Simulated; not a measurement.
# VSe2 (model structure) sheet: optical absorption, part 2 of 2

Wanted: the polarisability per area and the absorbance of a VSe2 (model structure) sheet. The cell was made here by substitution or stacking, whether or not such a phase is known.

DFT, PBE, plane-wave PAW, default files, scalar-relativistic, independent-particle optical response without local fields.

So far: Set-up; Relaxation.

## (3) Ground state and bands

First the ground state: is it a metal or has it a gap?

This step: DFT, PBE, plane-wave PAW, default files, scalar-relativistic, ground state.

The cell differs from the one that the last finished run ended in (c 30.212 → 18.200 Å).

Contents of input.yaml:

```yaml
crystal:
  lattice:
    - [3.3405549543, 0.0, 0.0]
    - [1.6702774772, 2.8930054532, 0.0]
    - [0.0, 0.0, 18.2]
  atoms:
    - { symbol: Se, position: [0.0, 0.0, 0.587795905] }
    - { symbol: Se, position: [0.0, 0.0, 0.412204095] }
    - { symbol: V, position: [0.3333333333, 0.3333333333, 0.4999887947], spin: 2.0 }
magnetization:
  spin_polarized: true
kpoints:
  mp_grid: { grid: [9, 9, 1] }
  band_path:
    path:
      - [0.0, 0.0, 0.0]
      - [0.0, -0.5, 0.0]
      - [0.33333333, -0.33333333, 0.0]
      - [0.0, 0.0, 0.0]
    npoints: 20
scf:
  occupations: { method: fermi_dirac, width: 0.05 }
  n_extra_bands: 8
hamiltonian:
  xc: pbe
  pseudopotentials: { kind: paw }
output:
  forces: true
  stress: true
  populations: true
  write_bands: true
```

Started as:

```sh
> dft run input.yaml --threads 4 --pin off --max-ram 8192MiB --backend cpu --events-out ev --progress --plain --runs-dir out
```

Numbers of over 12 decimals in the logs are rounded to 6 here.

Log:

```text
Warning: the atoms were moved onto the symmetric positions of the space group found under crystal.symmetry.tolerance 1.0e-5 (fractional; no operation is sought that the atoms, as they stand in a round, miss by more than twice it, and no atom is moved by as much as it), and the run uses the moved positions. Before a round's move an operation carried an atom to 2.72e-4 Å from where it should land, the largest such dist [...]
[...]
Crystal: 3 atoms, lattice volume = 175.889 Å³
Basis set: ecut = 420 eV, 3493 PW (Γ), exchange–correlation on 48×48×250 points (8 copies of the dense FFT grid, shifted against one another)
Bands: 31, of which v1, the nominal top of the filled ones, is band 23 counted from 1 (22 counted from 0)
Symmetry: 12 space group operations
[...]
k-points: 12 of 81 (time reversal used)
[...]
Starting moments: Σ|m| = 2 μB on 1 of 3 sites
[...]
SCF iter   1: F=—  HF=-13853.471587 eV  |F-HF|=—  |Δ(HF+E_count)|=         —  Δρ=3.63e-2 (↑3.63e-2 ↓1.79e-2)  dr2=1.70e0  dr2_m=9.85e-1  M=0.767 μB ∫|m|=0.967 μB  β_m=0.30  ethr=3.10e-3  ⟨swp⟩=8.9  Hψ=3703  notcnv=0
[...]
spin=Collinear: LDOS preconditioning applied to the charge; magnetization (m = ρ↑ − ρ↓) channel mixes plain (no charge-response kernel on spin).
SCF iter   2: F=—  HF=-13852.757356 eV  |F-HF|=—  |Δ(HF+E_count)|=   7.14e-1  Δρ=1.94e-2 (↑1.94e-2 ↓1.24e-2)  dr2=3.65e-1  dr2_m=3.38e-1  M=0.882 μB ∫|m|=1.121 μB  β_m=0.46  ethr=3.10e-3  ⟨swp⟩=2.0  Hψ=1143  notcnv=0  defer=86
[...]
SCF iter  11: F=-13852.705112 eV  HF=-13852.705112 eV  |F-HF|=5.28e-11  |Δ(HF+E_count)|=  8.73e-10  Δρ=9.59e-8 (↑9.56e-8 ↓9.59e-8)  dr2=6.17e-11  dr2_m=4.41e-12  M=0.987 μB ∫|m|=1.307 μB  ethr=1.00e-12  ⟨swp⟩=9.4  Hψ=3366  notcnv=0
SCF 1 converged in 11 iterations: F = -13852.705112 eV  dr2 = 6.17e-11
[...]
NSCF: frozen V_eff on 61 k-points
SCF converged after 11 iterations
Magnetization: 0.9875 μB (22.9937 up, 22.0063 down)
Absolute magnetization: 1.3000 μB (∫|ρ↑−ρ↓|, with the PAW one-centre terms)
[...]
Per-site moments (μB) at R_I (Å): [(-0.055105, 1.033146), (-0.055105, 1.033146), (0.916106, 1.033146)]
Free energy (F): -13852.705112 eV
[...]
Internal energy: -13852.702554 eV  (E = F + TS)
E sigma→0 (E₀):  -13852.703833 eV
Entropy (-TS):   -0.002558 eV (-0.853 meV/atom)
Fermi energy:    -0.020728 eV
[...]
--- Forces (eV/Å), atoms counted from 1 ---
  atom   1  Se     0.00000000     0.00000000    -0.00075427
  atom   2  Se     0.00000000     0.00000000     0.00075427
  atom   3  V      0.00000000     0.00000000     0.00000000
  max |Σ_I F_I| component: 3.24e-17 eV/Å
--- Stress (GPa, compression-positive) ---
       -0.017495       0.000000      -0.000000
       -0.000000      -0.017495       0.000000
       -0.000000       0.000000      -0.002051
  P = ⅓ Tr σ = -0.0123 GPa (-0.123 kbar)
--- Band table (eV; the first three rows and the last of 24) ---
  k-point 0 ↑: bands = [... 19 lower, -1.4875, -0.8269, -0.8269, -0.1492, 2.5793, 2.5793, 2.6414, 2.6414, ... 4 higher]
  k-point 1 ↑: bands = [... 19 lower, -1.6839, -1.0278, -0.7940, -0.2169, 2.0211, 2.0816, 2.3765, 2.6930, ... 4 higher]
  k-point 2 ↑: bands = [... 19 lower, -1.4631, -1.4229, -1.0396, -0.4960, 1.3662, 1.8047, 1.8439, 2.9024, ... 4 higher]
  k-point 11 ↓: bands = [... 19 lower, -3.0642, -2.9533, -1.2785, 0.8031, 1.8153, 2.4116, 2.6089, 3.5034, ... 4 higher]
--- Löwdin populations: 3 sites ---
  site symbol       q [e]    m [muB]
     0     Se     16.2257    -0.1012
     1     Se     16.2257    -0.1012
     2      V     12.3533     1.1636
  spilling = 0.004338 (of n_electrons = 45.000000)
```

Run time: 6 s. Hardware: 4 threads of Intel Xeon Platinum 8559C (Emerald Rapids), shared host; peak memory 0.69 GiB; 21 s of CPU time.

This step gave:

```
free energy            : -13852.7051 eV
Fermi energy           : -0.02073 eV
gap by band count      : 0.2331 eV
magnetization          : 0.9875 μB
absolute magnetization : 1.300 μB
site moments           : -0.05511, -0.05511, 0.9161 μB
electrons              : 45
symmetry operations    : 12
gap on the path        : 0.2238 eV
```

There is a gap, 0.22 eV on the path, so no carriers' term is needed.

Both spins together. The electronic bands at the labelled points (eV, zero at the Fermi level; v1 is the highest filled band, c1 the lowest empty one):

```
  point     v4     v3     v2     v1    c1    c2    c3    c4
      Γ  -0.81  -0.48  -0.48  -0.13  0.95  2.60  2.60  2.66
halfway  -1.09  -1.09  -0.94  -0.57  0.43  1.31  1.68  1.94
      M  -1.20  -0.79  -0.73  -0.73  0.15  0.90  1.11  1.86
halfway  -2.21  -1.35  -1.20  -0.30  0.57  0.81  1.38  1.99
      K  -2.93  -1.43  -1.26  -0.10  0.58  0.82  1.74  1.84
halfway  -1.37  -0.85  -0.81  -0.56  0.42  1.22  1.35  1.77
      Γ  -0.81  -0.48  -0.48  -0.13  0.95  2.60  2.60  2.66
```

## (4) Spectrum

The spectrum is a sum over vertical transitions between filled and empty bands at the fixed density, so many empty bands are needed.

This step: DFT, PBE, plane-wave PAW, default files, scalar-relativistic, independent-particle optical response without local fields.

input.yaml, the sections that differ from step 3:

```yaml
kpoints:
  mp_grid: { grid: [9, 9, 1] }
scf:
  occupations: { method: gaussian, width: 0.02 }
output:
  optics:
    e_range: [0, 20]
    de: 0.05
    sigma: 0.1
    nscf_kmesh: { grid: [18, 18, 1] }
    bands: { spectra_wanted_up_to: 20 }
# crystal, magnetization, hamiltonian: as in step 3
```

Log:

```text
[...]
Crystal: 3 atoms, lattice volume = 175.889 Å³
Basis set: ecut = 420 eV, 3493 PW (Γ)
Bands: 29, of which v1, the nominal top of the filled ones, is band 23 counted from 1 (22 counted from 0)
Symmetry: 12 space group operations
[...]
k-points: 12 of 81 (time reversal used)
[...]
Starting moments: Σ|m| = 2 μB on 1 of 3 sites
[...]
SCF iter   1: F=—  HF=-13853.458344 eV  |F-HF|=—  |Δ(HF+E_count)|=         —  Δρ=3.59e-2 (↑3.59e-2 ↓1.78e-2)  dr2=1.69e0  dr2_m=9.62e-1  M=0.778 μB ∫|m|=0.979 μB  β_m=0.30  ethr=3.10e-3  ⟨swp⟩=9.1  Hψ=3378  notcnv=0
[...]
SCF iter  16: F=-13852.704607 eV  HF=-13852.704607 eV  |F-HF|=1.64e-11  |Δ(HF+E_count)|=  1.27e-11  Δρ=9.33e-9 (↑9.33e-9 ↓6.09e-9)  dr2=7.05e-13  dr2_m=6.95e-15  M=1.000 μB ∫|m|=1.323 μB  ethr=1.00e-12  ⟨swp⟩=9.8  Hψ=2541  notcnv=0
SCF 1 converged in 16 iterations: F = -13852.704607 eV  dr2 = 7.05e-13
[...]
output.optics: what the bands over the 82 summed would add to eps1, eps2 and the energy-loss function is held between a lower and an upper bound (6 Lanczos steps). eps1, eps2 and their loss function (loss_summed_bands) are given on every row as the summed bands alone make them. Along an axis, on a row where the two bounds hold the loss function to about 1 % of the greater of itself and 0.5 % of |1/eps|, its cell (loss_completed) is given, with the completed eps1 and eps2 that it is formed of (a cell that is left empty reads nan in the table and null in the record). The two bounds hold it so along every axis on all 401 rows up to 20.000 eV. [rest of the remark cut]
SCF converged after 16 iterations
Magnetization: 1.0000 μB (23.0000 up, 22.0000 down)
Absolute magnetization: 1.3162 μB (∫|ρ↑−ρ↓|, with the PAW one-centre terms)
[...]
Per-site moments (μB) at R_I (Å): [(-0.055796, 1.033146), (-0.055796, 1.033146), (0.927004, 1.033146)]
Free energy (F): -13852.704607 eV
[...]
Internal energy: -13852.704607 eV  (E = F + TS)
E sigma→0 (E₀):  -13852.704607 eV
Fermi energy:    0.001129 eV
[...]
--- Band table (eV; the first three rows and the last of 24) ---
  k-point 0 ↑: bands = [... 19 lower, -1.4876, -0.8286, -0.8286, -0.1541, 2.5788, 2.5788, 2.6401, 2.6401, ... 2 higher]
  k-point 1 ↑: bands = [... 19 lower, -1.6870, -1.0294, -0.7948, -0.2218, 2.0190, 2.0807, 2.3749, 2.6924, ... 2 higher]
  k-point 2 ↑: bands = [... 19 lower, -1.4645, -1.4256, -1.0398, -0.5009, 1.3628, 1.8026, 1.8425, 2.9017, ... 2 higher]
  k-point 11 ↓: bands = [... 19 lower, -3.0635, -2.9534, -1.2773, 0.8104, 1.8239, 2.4149, 2.6161, 3.5066, ... 2 higher]
```

Elapsed: 41 s, on 4 threads; peak memory 1.6 GiB.

This step gave:

| Property | Result |
| --- | --- |
| magnetization | 1 μB |
| absolute magnetization | 1.316 μB |
| site moments | -0.05580, -0.05580, 0.9270 μB |
| static polarisability along x | 10.96 Å |
| onset (0.5 % absorbance, or the direct gap if higher) | 0.6765 eV |
| strongest absorbance peak | 3.129 eV |
| peak absorbance | 19.72 % |
| least direct gap on the mesh | 0.6765 eV |
| bands summed | 82 |
| spectra valid up to | 26.23 eV |
| program's estimate of the k-sum error in Im epsilon | 0.12 % |
| electrons in the f-sum | 19.99 |

The absorbance of the free sheet, E ∥ x or y has structure finer than the step of the table below, so its rows give means over 0.5 eV, whole bins alone (the curve runs from 0 to 20 eV). Peaks (eV: height): 1.85: 9.30, 3.15: 19.6, 4.95: 14.9, 9.05: 17.9, 11.95: 13.3.

The absorbance of the free sheet, E ∥ x or y by photon energy; means over each step:

```
photon energy (eV)  absorbance of the free sheet, E ∥ x or y (%)
               0.5                                         0.337
               1.0                                          5.45
               1.5                                          6.01
               2.0                                          7.22
               2.5                                          8.86
               3.0                                          17.5
               3.5                                          17.3
               4.0                                          14.6
               4.5                                          12.7
               5.0                                          12.4
               5.5                                          6.82
               6.0                                          3.66
               6.5                                          2.87
               7.0                                          2.71
               7.5                                          3.77
               8.0                                          7.14
               8.5                                          11.5
               9.0                                          16.8
               9.5                                          14.4
              10.0                                          13.7
              10.5                                          13.8
              11.0                                          9.19
              11.5                                          9.37
              12.0                                          11.9
              12.5                                          7.58
              13.0                                          7.82
              13.5                                          7.03
              14.0                                          7.17
              14.5                                          5.98
              15.0                                          5.78
              15.5                                          5.47
              16.0                                          4.67
              16.5                                          3.68
              17.0                                          2.86
              17.5                                          2.57
              18.0                                          2.63
              18.5                                          2.19
              19.0                                          1.97
              19.5                                          2.10
```

The Im polarisability per area, E ∥ x or y has structure finer than the step of the table below, so its rows give means over 0.5 eV, whole bins alone (the curve runs from 0 to 20 eV). Peaks (eV: height): 0.95: 12.9, 1.80: 8.73, 3.10: 12.5, 9.05: 3.82.

The Im polarisability per area, E ∥ x or y by photon energy; means over each step:

photon energy (eV), Im polarisability per area, E ∥ x or y (Å) and a bar:
```
      0.5        0.8 ##
      1.0        9.1 ########################
      1.5        6.7 ##################
      2.0        6.3 ################
      2.5        6.1 ################
      3.0       11.3 ##############################
      3.5        9.5 #########################
      4.0        6.9 ##################
      4.5        5.1 #############
      5.0        4.5 ############
      5.5        2.1 #####
      6.0        1.0 ##
      6.5        0.7 #
      7.0        0.6 #
      7.5        0.8 ##
      8.0        1.5 ####
      8.5        2.4 ######
      9.0        3.6 #########
      9.5        2.8 #######
     10.0        2.5 ######
     10.5        2.4 ######
     11.0        1.5 ###
     11.5        1.4 ###
     12.0        1.8 ####
     12.5        1.0 ##
     13.0        1.0 ##
     13.5        0.9 ##
     14.0        0.9 ##
     14.5        0.7 #
     15.0        0.6 #
     15.5        0.6 #
     16.0        0.5 #
     16.5        0.4 #
     17.0        0.3 
     17.5        0.2 
     18.0        0.2 
     18.5        0.2 
     19.0        0.2 
     19.5        0.2
```

Re polarisability per area, E ∥ x or y against photon energy:

photon energy (eV), Re polarisability per area, E ∥ x or y (Å) and a bar from the least value:
```
      0.0       11.0 ##########################
      0.5       13.0 ##############################
      1.0        8.4 ######################
      1.5        7.4 ####################
      2.0        3.1 ############
      2.5        8.4 ######################
      3.0        4.8 ###############
      3.5       -0.2 ######
      4.0       -3.1 #
      4.5       -2.5 ##
      5.0       -3.7 
      5.5       -2.9 #
      6.0       -1.8 ###
      6.5       -1.0 #####
      7.0       -0.1 ######
      7.5        0.8 ########
      8.0        0.9 ########
      8.5        1.8 ##########
      9.0        0.4 #######
      9.5       -0.8 #####
     10.0       -0.9 #####
     10.5       -1.1 #####
     11.0       -1.6 ####
     11.5       -0.8 #####
     12.0       -1.3 ####
     12.5       -1.4 ####
     13.0       -1.0 #####
     13.5       -1.0 #####
     14.0       -1.2 #####
     14.5       -1.0 #####
     15.0       -1.0 #####
     15.5       -1.0 #####
     16.0       -0.9 #####
     16.5       -1.0 #####
     17.0       -0.8 #####
     17.5       -0.8 #####
     18.0       -0.7 #####
     18.5       -0.7 #####
     19.0       -0.6 ######
     19.5       -0.6 ######
     20.0       -0.5 ######
```

## (5) Summary of results

- gap on the path: 0.224 eV
- static polarisability along x: 11.0 Å
- onset (0.5 % absorbance, or the direct gap if higher): 0.677 eV
- strongest absorbance peak: 3.13 eV
- peak absorbance: 19.7 %

What this shows: At this level (PBE, independent particles) the VSe2 sheet has a static in-plane polarisability of 10.96 Å and absorbs 5.5 % of green light at normal incidence. Lines 0.1 eV wide carry a tail of absorption under the direct gap, past the threshold already at 0.63 eV. In the base run the highest peak of the absorbance is 19.7 % of normally incident light, at 3.13 eV (E ∥ x, up to 20 eV). Excitons and phonon-assisted transitions are missing, and so are local fields; PBE gaps are as a rule too small, which pulls the onset down and the polarisability up. In the base run ε includes the program's bounded estimate of what the bands above those summed add. The magnetic state comes from one start and need not be the lowest. In the base run the cell is 18.2 Å high, and the in-plane polarisability is (ε − 1) times that height over 4π; a run in another cell uses its own height.

[Logs are printed without paths, hosts, clocks, repeated set-up lines and the standing remarks that a program may print on its own settings, such as how far it seeks lower states.]

[Hosts, paths, dates, database ids (printed as entryN), source tags and the programs' standing remarks are cut or masked in the printed files.]
